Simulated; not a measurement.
# ZrPbO3 (Pm-3m): phonons and vibrational spectra, part 2 of 3

Aim: the vibrations of ZrPbO3 (Pm-3m), their spectra, and whether the structure is stable.

DFT PBEsol, scalar-relativistic, plane waves, PAW; PAW set soft_1.

So far: Set-up; Relaxation. The relaxed cell has a = 4.141 Å (conventional setting).

### 3. Relaxing to small forces for the phonons, k-mesh 8×8×8

Phonons need a cell at rest on their own settings, so the relaxation is repeated with tight tolerances on forces and stress, using the mesh and the filling of the phonon run that follows.

input.yaml

```yaml
crystal:
  lattice:
    - [4.1411716751, 0.0, 0.0]
    - [0.0, 4.1411716751, 0.0]
    - [0.0, 0.0, 4.1411716751]
  atoms:
    - { symbol: Zr, position: [0.0, 0.0, 0.0] }
    - { symbol: Pb, position: [0.5, 0.5, 0.5] }
    - { symbol: O, position: [0.5, 0.0, 0.0] }
    - { symbol: O, position: [0.0, 0.0, 0.5] }
    - { symbol: O, position: [0.0, 0.5, 0.0] }
kpoints:
  mp_grid: { grid: [8, 8, 8] }
hamiltonian:
  xc: pbesol
  pseudopotentials: { kind: paw, paw: { folder: soft_1 }, xc_functional: pbe }
scf:
  occupations: { method: fixed }
output:
  forces: true
  stress: true
  eigenvalues: true
  write_density: true
  write_potential: true
  elf: true
  volumetric_format: npy
relax:
  adjacent_minimum: "off"
  f_tol: 0.001
  max_steps: 60
  cell: { stress_tol: 0.01 }
```

Launch:

```bash
$ dft run input.yaml --threads 4 --pin off --max-ram 10240MiB --backend cpu --events-out ev --progress --plain --runs-dir out
```

Numbers of over 12 decimals in the logs are rounded to 6 here.

What it wrote:

```text
[...]
Crystal: 5 atoms, lattice volume = 71.018 Å³
Basis set: ecut = 420 eV, 1357 PW (Γ), exchange–correlation on 60×60×60 points (8 copies of the dense FFT grid, shifted against one another)
Bands: 27, of which v1, the nominal top of the filled ones, is band 22 counted from 1 (21 counted from 0)
Symmetry: 48 space group operations
[...]
k-points: 35 of 512
[...]
--- Relaxed structure (1 steps of the walk, 1 accepted, 1 SCFs on fresh bases) ---
[...]
cell:  # Å, volume = 71.0182 Å³
    - [4.1411716751, 0.0, 0.0]
    - [0.0, 4.1411716751, 0.0]
    - [0.0, 0.0, 4.1411716751]
  atoms:
    - { symbol: Zr, position: [0.0, 0.0, 0.0] }
    - { symbol: Pb, position: [0.5, 0.5, 0.5] }
    - { symbol: O, position: [0.5, 0.0, 0.0] }
    - { symbol: O, position: [0.0, 0.0, 0.5] }
    - { symbol: O, position: [0.0, 0.5, 0.0] }
[key lines of the parts left out:]
SCF converged after 7 iterations
Free energy (F): -17573.071601 eV
Fermi energy:    9.664470 eV
P = ⅓ Tr σ = -0.0045 GPa (-0.045 kbar)
```

Elapsed: 3.2 s, on 4 threads of Intel Xeon Platinum 8259CL at 2.50GHz (Skylake/Cascade Lake), shared host; peak memory 0.48 GiB.

Little changed from the start: no atom moved by 0.005 Å and no cell edge by 0.1 %.

Numbers from this step:

```
pressure           : -0.004488 GPa
gap on the k-mesh  : 2.340 eV
direct gap on mesh : 2.363 eV
```

Valence density in the ac plane at fractional y = 0.000, with atoms of Zr and O within 0.2 Å of it. It is the smooth field of the valence electrons, not physical close to the nuclei.

Ten even steps from '_' (0.0 e/Å³) to '@' (7.9 e/Å³), each cell a mean:
```
++==::..__::**##==..__..--++
==--..____..::--::______::--
....______________________..
____________________________
::..______________________..
**--..__________________::==
@@**..__________________--##
%%++..__________________::**
--::____________________..::
..__________________________
..________________________..
--::________......______..::
++==::____::++**--..__..--==
==++--....--%%@@**::__..==++
```
Columns run along a (4.1 Å), rows up along c (4.1 Å). Atoms in or near the plane, at fractional coordinates: Zr at (0.00, 0.00), O at (0.50, 0.00), O at (0.00, 0.50).

ELF in the ac plane at fractional y = 0.000, with atoms of Zr and O within 0.2 Å of it. It is the smooth field of the valence electrons, not physical close to the nuclei.

Ten even steps from '0' (0.02) to '9' (0.81), each cell a mean:
```
58836986993597
99624999982389
54202688751035
43210244310123
99740000001589
89961000003799
47972000004896
68972000004898
99851000002699
65420122100246
43102577641023
98514899972268
68835987993498
26946964894595
```
Columns run along a (4.1 Å), rows up along c (4.1 Å). Atoms in or near the plane, at fractional coordinates: Zr at (0.00, 0.00), O at (0.50, 0.00), O at (0.00, 0.50).

Electrostatic potential energy in the ac plane at fractional y = 0.000, with atoms of Zr and O within 0.2 Å of it. With pseudopotentials it is smooth inside the atoms' cores, unlike the true potential.

Values in eV, 14 rows by 14 columns, each cell a mean:
```
-47 -46 -31  -8   5 -10 -27 -32 -22  -4   4 -14 -39 -46
-42 -37 -19  -1   9   5 -12 -16  -6   8   7  -5 -28 -39
-17 -12   0   7  12  14  13  12  13  13  11   6  -5 -14
  3   4   8  11  14  15  15  15  15  14  13  11   7   4
 -9  -1  11  14  15  15  15  15  15  15  14  13   8  -4
-27 -20   4  14  15  15  14  14  15  15  15  13  -6 -22
-39 -29  -4  13  15  15  14  14  14  15  15  12 -16 -32
-33 -25   0  14  15  15  14  14  14  15  15  13 -12 -27
-15  -7  11  14  15  15  15  15  15  15  15  14   5 -10
  3   6  10  13  14  15  15  15  15  15  14  12   9   5
-11  -6   3   8  13  14  14  13  14  14  11   7  -1  -8
-34 -28 -11   3  10  11   0  -4   4  11   8   0 -19 -31
-47 -45 -28  -6   6  -7 -25 -29 -20  -1   4 -12 -37 -46
-47 -47 -34 -11   3 -15 -33 -39 -27  -9   3 -17 -42 -47
```
Columns run along a (4.1 Å; values clipped at the 3rd and 97th percentile), rows up along c (4.1 Å). Atoms in or near the plane, at fractional coordinates: Zr at (0.00, 0.00), O at (0.50, 0.00), O at (0.00, 0.50).

The forces vanish by symmetry and the pressure is -0.004 GPa, within the tolerances set. The cell now holds 14.20 Å³/atom.

### 4. A first phonon run

The phonons are first tried on the mesh that the gap suggested.

input.yaml, the sections that differ from step 3:

```yaml
output:
  eigenvalues: true
phonons:
  method: dfpt
  dielectric: true
  rigid_motions: translations
  raman: true
# crystal, kpoints, hamiltonian, scf: as in step 3
# relax: removed
```

What it wrote:

```text
[...]
Crystal: 5 atoms, lattice volume = 71.018 Å³
Basis set: ecut = 420 eV, 1357 PW (Γ), exchange–correlation on 60×60×60 points (8 copies of the dense FFT grid, shifted against one another)
Bands: 27, of which v1, the nominal top of the filled ones, is band 22 counted from 1 (21 counted from 0)
Symmetry: 48 space group operations
k-points: 170 of 512 (irreducible under 2 space group operations, time reversal used)
[...]
optical modes at Γ + LO–TO along q̂ = [0.0000, 0.0000, 1.0000]:
      ω (cm⁻¹)  modes    IR ((D/Å)²/amu)  static Raman (Å⁴/amu)  depolarisation
[...]
153.91      2            24.3284                 0.0000               —
        322.60      1            12.6440                 0.0000               —
        548.86      2            50.4937                 0.0000               —
        683.85      1            49.5456                 0.0000               —
[key lines of the parts left out:]
SCF converged after 10 iterations
Free energy (F): -17573.071601 eV
Fermi energy:    9.664470 eV
```

The job ended after 2.4 min (4 threads; peak memory 1.5 GiB).

This step gave:

* sum-rule residual before enforcement: 9.80e-5 eV/Å²
* miss of the charge sum rule: 6.66e-4 e
* estimated error of the dielectric tensor: 0.02027
* estimated error of the Born charges: 0.02116 e
* point group: m-3m
* highest optical mode at the zone centre (no LO-TO term): 548.9 cm⁻¹
* lowest optical zone-centre mode: -134.3 cm⁻¹
* mean high-frequency dielectric constant: 6.951
* largest Born charge (third of the trace): 5.928 e
* top of the zone-centre spectrum with the field: 683.9 cm⁻¹

The highest optical mode at Γ without the field comes at 548.9 cm⁻¹, but the log warns of the mesh: “the force constants stand on the 8×8×8 k-mesh, whose period is 13.84 times the interband length at k = (0.0000, 0.0000, -0.5000), direct gap 2.363 eV, under 14: take them and everything formed from them as unconverged”.

### 5. Relaxing to small forces for the phonons, k-mesh 12×12×12

The k mesh is raised to 12×12×12 since a zone-centre run on the first mesh warned that it was too coarse for the force constants, and the cell is relaxed again on it.

input.yaml, the sections that differ from step 4:

```yaml
kpoints:
  mp_grid: { grid: [12, 12, 12] }
output:
  forces: true
  stress: true
  eigenvalues: true
relax:
  adjacent_minimum: "off"
  f_tol: 0.001
  max_steps: 60
  cell: { stress_tol: 0.01 }
# crystal, hamiltonian, scf: as in step 4
# phonons: removed
```

What it wrote:

```text
[...]
Crystal: 5 atoms, lattice volume = 71.018 Å³
Basis set: ecut = 420 eV, 1357 PW (Γ), exchange–correlation on 60×60×60 points (8 copies of the dense FFT grid, shifted against one another)
Bands: 27, of which v1, the nominal top of the filled ones, is band 22 counted from 1 (21 counted from 0)
Symmetry: 48 space group operations
[...]
k-points: 84 of 1728
[...]
--- Relaxed structure (1 steps of the walk, 1 accepted, 1 SCFs on fresh bases) ---
[...]
cell:  # Å, volume = 71.0182 Å³
    - [4.1411716751, 0.0, 0.0]
    - [0.0, 4.1411716751, 0.0]
    - [0.0, 0.0, 4.1411716751]
  atoms:
    - { symbol: Zr, position: [0.0, 0.0, 0.0] }
    - { symbol: Pb, position: [0.5, 0.5, 0.5] }
    - { symbol: O, position: [0.5, 0.0, 0.0] }
    - { symbol: O, position: [0.0, 0.0, 0.5] }
    - { symbol: O, position: [0.0, 0.5, 0.0] }
[key lines of the parts left out:]
SCF converged after 7 iterations
Free energy (F): -17573.071725 eV
Fermi energy:    9.664449 eV
P = ⅓ Tr σ = -0.0044 GPa (-0.044 kbar)
```

Wall time 6.8 s (4 threads); peak memory 0.53 GiB.

Little changed from the start: no atom moved by 0.005 Å and no cell edge by 0.1 %.

Numbers from this step:

```yaml
pressure: -0.004393 GPa
```

The forces vanish by symmetry and the pressure is -0.004 GPa, within the tolerances set. The cell now holds 14.20 Å³/atom.

### 6. Linear response at the zone centre

The zone centre comes first: it holds the modes that light can see, as far as symmetry allows. The response to a homogeneous field gives the Born charges and the dielectric tensor, and its change with displacement the Raman tensors.

input.yaml: that of step 5 with these lines changed.

```diff
@@ -19,9 +19,7 @@
 output:
-  forces: true
-  stress: true
   eigenvalues: true
-relax:
-  adjacent_minimum: "off"
-  f_tol: 0.001
-  max_steps: 60
-  cell: { stress_tol: 0.01 }
+phonons:
+  method: dfpt
+  dielectric: true
+  rigid_motions: translations
+  raman: true
```

What it wrote:

```text
[...]
Crystal: 5 atoms, lattice volume = 71.018 Å³
Basis set: ecut = 420 eV, 1357 PW (Γ), exchange–correlation on 60×60×60 points (8 copies of the dense FFT grid, shifted against one another)
Bands: 27, of which v1, the nominal top of the filled ones, is band 22 counted from 1 (21 counted from 0)
Symmetry: 48 space group operations
k-points: 518 of 1728 (irreducible under 2 space group operations, time reversal used)
[...]
SCF iter   1: F=—  HF=-17574.414698 eV  |F-HF|=—  |Δ(HF+E_count)|=         —  Δρ=5.49e-2  dr2=3.89e0  ethr=3.10e-3  ⟨swp⟩=4.6  Hψ=54605  notcnv=0  defer=1273
[...]
SCF iter  10: F=-17573.071725 eV  HF=-17573.071725 eV  |F-HF|=3.64e-12  |Δ(HF+E_count)|=  4.55e-10  Δρ=1.48e-7  dr2=1.21e-11  ethr=1.00e-12  ⟨swp⟩=12.6  Hψ=87835  notcnv=0
SCF 1 converged in 10 iterations: F = -17573.071725 eV  dr2 = 1.21e-11
[...]
Bands: 23, of which v1, the nominal top of the filled ones, is band 22 counted from 1 (21 counted from 0)
k-points: 56
[...]
Eigensolver: Dense (56 Hₖ)
SCF iter   1: F=—  HF=-17573.063883 eV  |F-HF|=—  |Δ(HF+E_count)|=         —  Δρ=3.23e-4  dr2=1.32e-5  ethr=1.00e-1
[...]
SCF iter   5: F=-17573.063885 eV  HF=-17573.063885 eV  |F-HF|=4.73e-11  |Δ(HF+E_count)|=  8.15e-10  Δρ=3.74e-7  dr2=7.68e-11  ethr=6.42e-12
SCF 1 converged in 5 iterations: F = -17573.063885 eV  dr2 = 7.68e-11
[...]
SCF converged after 10 iterations
Free energy (F): -17573.071725 eV
[...]
Internal energy: -17573.071725 eV  (E = F + TS)
E sigma→0 (E₀):  -17573.071725 eV
Fermi energy:    9.664449 eV
[...]
--- Band table (eV; the first three rows and the last of 518) ---
  k-point 0: bands = [... 18 lower, 8.6310, 9.2824, 9.2824, 9.2824, 13.3653, 13.3653, 13.3653, 16.1530, ... 1 higher]
  k-point 1: bands = [... 18 lower, 8.6135, 9.0758, 9.2666, 9.2666, 13.3683, 13.5108, 13.5108, 15.7170, ... 1 higher]
  k-point 2: bands = [... 18 lower, 8.5662, 8.6737, 9.2409, 9.2409, 13.3765, 13.8863, 13.8863, 14.8371, ... 1 higher]
  k-point 517: bands = [... 18 lower, 6.1206, 9.6389, 9.6389, 9.6389, 15.3543, 15.3543, 15.3543, 16.9514, ... 1 higher]
[...]
ASR residual: 1.029e-4 → 0.000e0 eV/Å²; symmetrization residual: 2.832e-6 eV/Å²
  ASR residual per site (eV/Å²): 2.59e-5 2.01e-5 1.03e-4 1.03e-4 1.03e-4
[...]
ε∞ (high-frequency dielectric tensor):
        6.951003    -0.000000     0.000000
       -0.000000     6.951003     0.000000
        0.000000     0.000000     6.951003
[...]
Born effective charges Z* (e; rows j = field, columns β = displacement):
    site 0:
         5.92807    0.00000    0.00000
        -0.00000    5.92807    0.00000
        -0.00000    0.00000    5.92807
    site 1:
         3.91354    0.00000    0.00000
         0.00000    3.91354    0.00000
         0.00000    0.00000    3.91354
    site 2:
        -4.90068   -0.00000    0.00000
        -0.00000   -2.47046    0.00000
        -0.00000    0.00000   -2.47046
    site 3:
        -2.47046    0.00000    0.00000
        -0.00000   -2.47046    0.00000
        -0.00000   -0.00000   -4.90068
    site 4:
        -2.47046    0.00000    0.00000
         0.00000   -4.90068    0.00000
         0.00000    0.00000   -2.47046
  Z* charge neutrality: 2.630e-4 e pre-enforcement
[...]
optical modes at Γ without the LO–TO term, one row a degenerate level:
      ω (cm⁻¹)  modes    IR ((D/Å)²/amu)  static Raman (Å⁴/amu)  depolarisation
       -134.27      3            76.2275                 0.0000               —
         70.44      3             0.0000                 0.0000               —
        153.95      3            36.5100                 0.0000               —
        548.86      3            75.7440                 0.0000               —
  optical modes at Γ + LO–TO along q̂ = [1.0000, 0.0000, 0.0000]:
      ω (cm⁻¹)  modes    IR ((D/Å)²/amu)  static Raman (Å⁴/amu)  depolarisation
       -134.27      2            50.8184                 0.0000               —
         70.44      3             0.0000                 0.0000               —
         81.45      1             0.6389                 0.0000               —
        153.95      2            24.3400                 0.0000               —
        322.61      1            12.6421                 0.0000               —
        548.86      2            50.4960                 0.0000               —
        683.86      1            49.5462                 0.0000               —
  optical modes at Γ + LO–TO along q̂ = [0.0000, 1.0000, 0.0000]:
      ω (cm⁻¹)  modes    IR ((D/Å)²/amu)  static Raman (Å⁴/amu)  depolarisation
       -134.27      2            50.8184                 0.0000               —
         70.44      3             0.0000                 0.0000               —
         81.45      1             0.6389                 0.0000               —
        153.95      2            24.3400                 0.0000               —
        322.61      1            12.6421                 0.0000               —
        548.86      2            50.4960                 0.0000               —
        683.86      1            49.5462                 0.0000               —
  optical modes at Γ + LO–TO along q̂ = [0.0000, 0.0000, 1.0000]:
      ω (cm⁻¹)  modes    IR ((D/Å)²/amu)  static Raman (Å⁴/amu)  depolarisation
       -134.27      2            50.8184                 0.0000               —
         70.44      3             0.0000                 0.0000               —
         81.45      1             0.6389                 0.0000               —
        153.95      2            24.3400                 0.0000               —
        322.61      1            12.6421                 0.0000               —
        548.86      2            50.4960                 0.0000               —
        683.86      1            49.5462                 0.0000               —
```

Elapsed: 4.7 min, on 4 threads; peak memory 3.7 GiB; 18 min of CPU time.

The column dr2 measures how far the density is from self-consistency, as an energy; F and HF (Harris–Foulkes) agree once it is small.

Numbers from this step:

```yaml
sum_rule_residual_before_enforcement: 1.03e-4 eV/Å²
miss_of_the_charge_sum_rule: 2.63e-4 e
estimated_error_of_the_dielectric_tensor: 0.01992
estimated_error_of_the_born_charges: 0.01912 e
```

Without the LO-TO term. Patterns of degenerate modes are one choice out of their space. Modes at Γ, with each element's share of the kinetic energy (negative means imaginary):

| mode | frequency (cm⁻¹) | symmetry | Zr % | Pb % | O % |
| --- | --- | --- | --- | --- | --- |
| 1 | -134.3 | T1u | 3 | 25 | 71 |
| 2 | -134.3 | T1u | 3 | 25 | 71 |
| 3 | -134.3 | T1u | 3 | 25 | 71 |
| 4 | 0.0 | acoustic | 26 | 60 | 14 |
| 5 | 0.0 | acoustic | 26 | 60 | 14 |
| 6 | 0.0 | acoustic | 26 | 60 | 14 |
| 7 | 70.4 | T2u | 0 | 0 | 100 |
| 8 | 70.4 | T2u | 0 | 0 | 100 |
| 9 | 70.4 | T2u | 0 | 0 | 100 |
| 10 | 153.9 | T1u | 66 | 15 | 19 |
| 11 | 153.9 | T1u | 66 | 15 | 19 |
| 12 | 153.9 | T1u | 66 | 15 | 19 |
| 13 | 548.9 | T1u | 4 | 0 | 96 |
| 14 | 548.9 | T1u | 4 | 0 | 96 |
| 15 | 548.9 | T1u | 4 | 0 | 96 |

Displacements in mode 3 (-134.3 cm⁻¹), the largest set to 1:
```
Zr1  0.00 -0.01  0.13
Pb2  0.00  0.01 -0.25
O3   0.00 -0.04  1.00
O4   0.00 -0.04  0.46
O5   0.00 -0.02  1.00
```

Displacements in mode 9 (70.4 cm⁻¹), the largest set to 1:
```
Zr1  0.00  0.00  0.00
Pb2  0.00  0.00  0.00
O3   0.00 -0.03  1.00
O4  -0.07  0.03  0.00
O5   0.07  0.00 -1.00
```

Optical modes at the zone centre, without and with the macroscopic field of the longitudinal modes; each column is sorted by frequency, so a row need not hold one and the same mode. Modes with and without the field, by row:

| rank among optical modes | no field (cm⁻¹) | q along (1, 0, 0) (cm⁻¹) |
| --- | --- | --- |
| 1 | -134.3 | -134.3 |
| 2 | -134.3 | -134.3 |
| 3 | -134.3 | 70.4 |
| 4 | 70.4 | 70.4 |
| 5 | 70.4 | 70.4 |
| 6 | 70.4 | 81.5 |
| 7 | 153.9 | 153.9 |
| 8 | 153.9 | 153.9 |
| 9 | 153.9 | 322.6 |
| 10 | 548.9 | 548.9 |
| 11 | 548.9 | 548.9 |
| 12 | 548.9 | 683.9 |

Born charge (rows field, columns displacement) (e), principal values of the symmetric part by kind of site:

| atom | atoms with these values | low | middle | high | mean |
| --- | --- | --- | --- | --- | --- |
| Zr1 | 1 | 5.93 | 5.93 | 5.93 | 5.93 |
| Pb2 | 1 | 3.91 | 3.91 | 3.91 | 3.91 |
| O3 | 3 | -4.90 | -2.47 | -2.47 | -3.28 |

In full for Pb2:

```
3.91 0.00 0.00
0.00 3.91 0.00
0.00 0.00 3.91
```

High-frequency dielectric tensor:

```
6.95 0.00 0.00
0.00 6.95 0.00
0.00 0.00 6.95
```

Transverse modes; imaginary modes are left out. Lines of the infrared spectrum (strongest = 100):

| position (cm⁻¹) | label | relative intensity |
| --- | --- | --- |
| 70 | T2u | 0.0 |
| 154 | T1u | 48 |
| 549 | T1u | 100 |

Before it was imposed, the acoustic sum rule was missed by 1.0e-4 eV/Å² and the charge sum rule by 2.6e-4 e. Small misses are needed for a sound result but don't prove that mesh and cutoff are converged. Against the first mesh the highest mode moved by +0.0 cm⁻¹. The lowest optical mode is imaginary, 134.3i cm⁻¹, so the energy falls along it.

(Part 2 of 3 ends here.)

[Logs are printed without paths, hosts, clocks, repeated set-up lines and the standing remarks that a program may print on its own settings, such as how far it seeks lower states.]

[Hosts, paths, dates, database ids (printed as entryN), source tags and the programs' standing remarks are cut or masked in the printed files.]
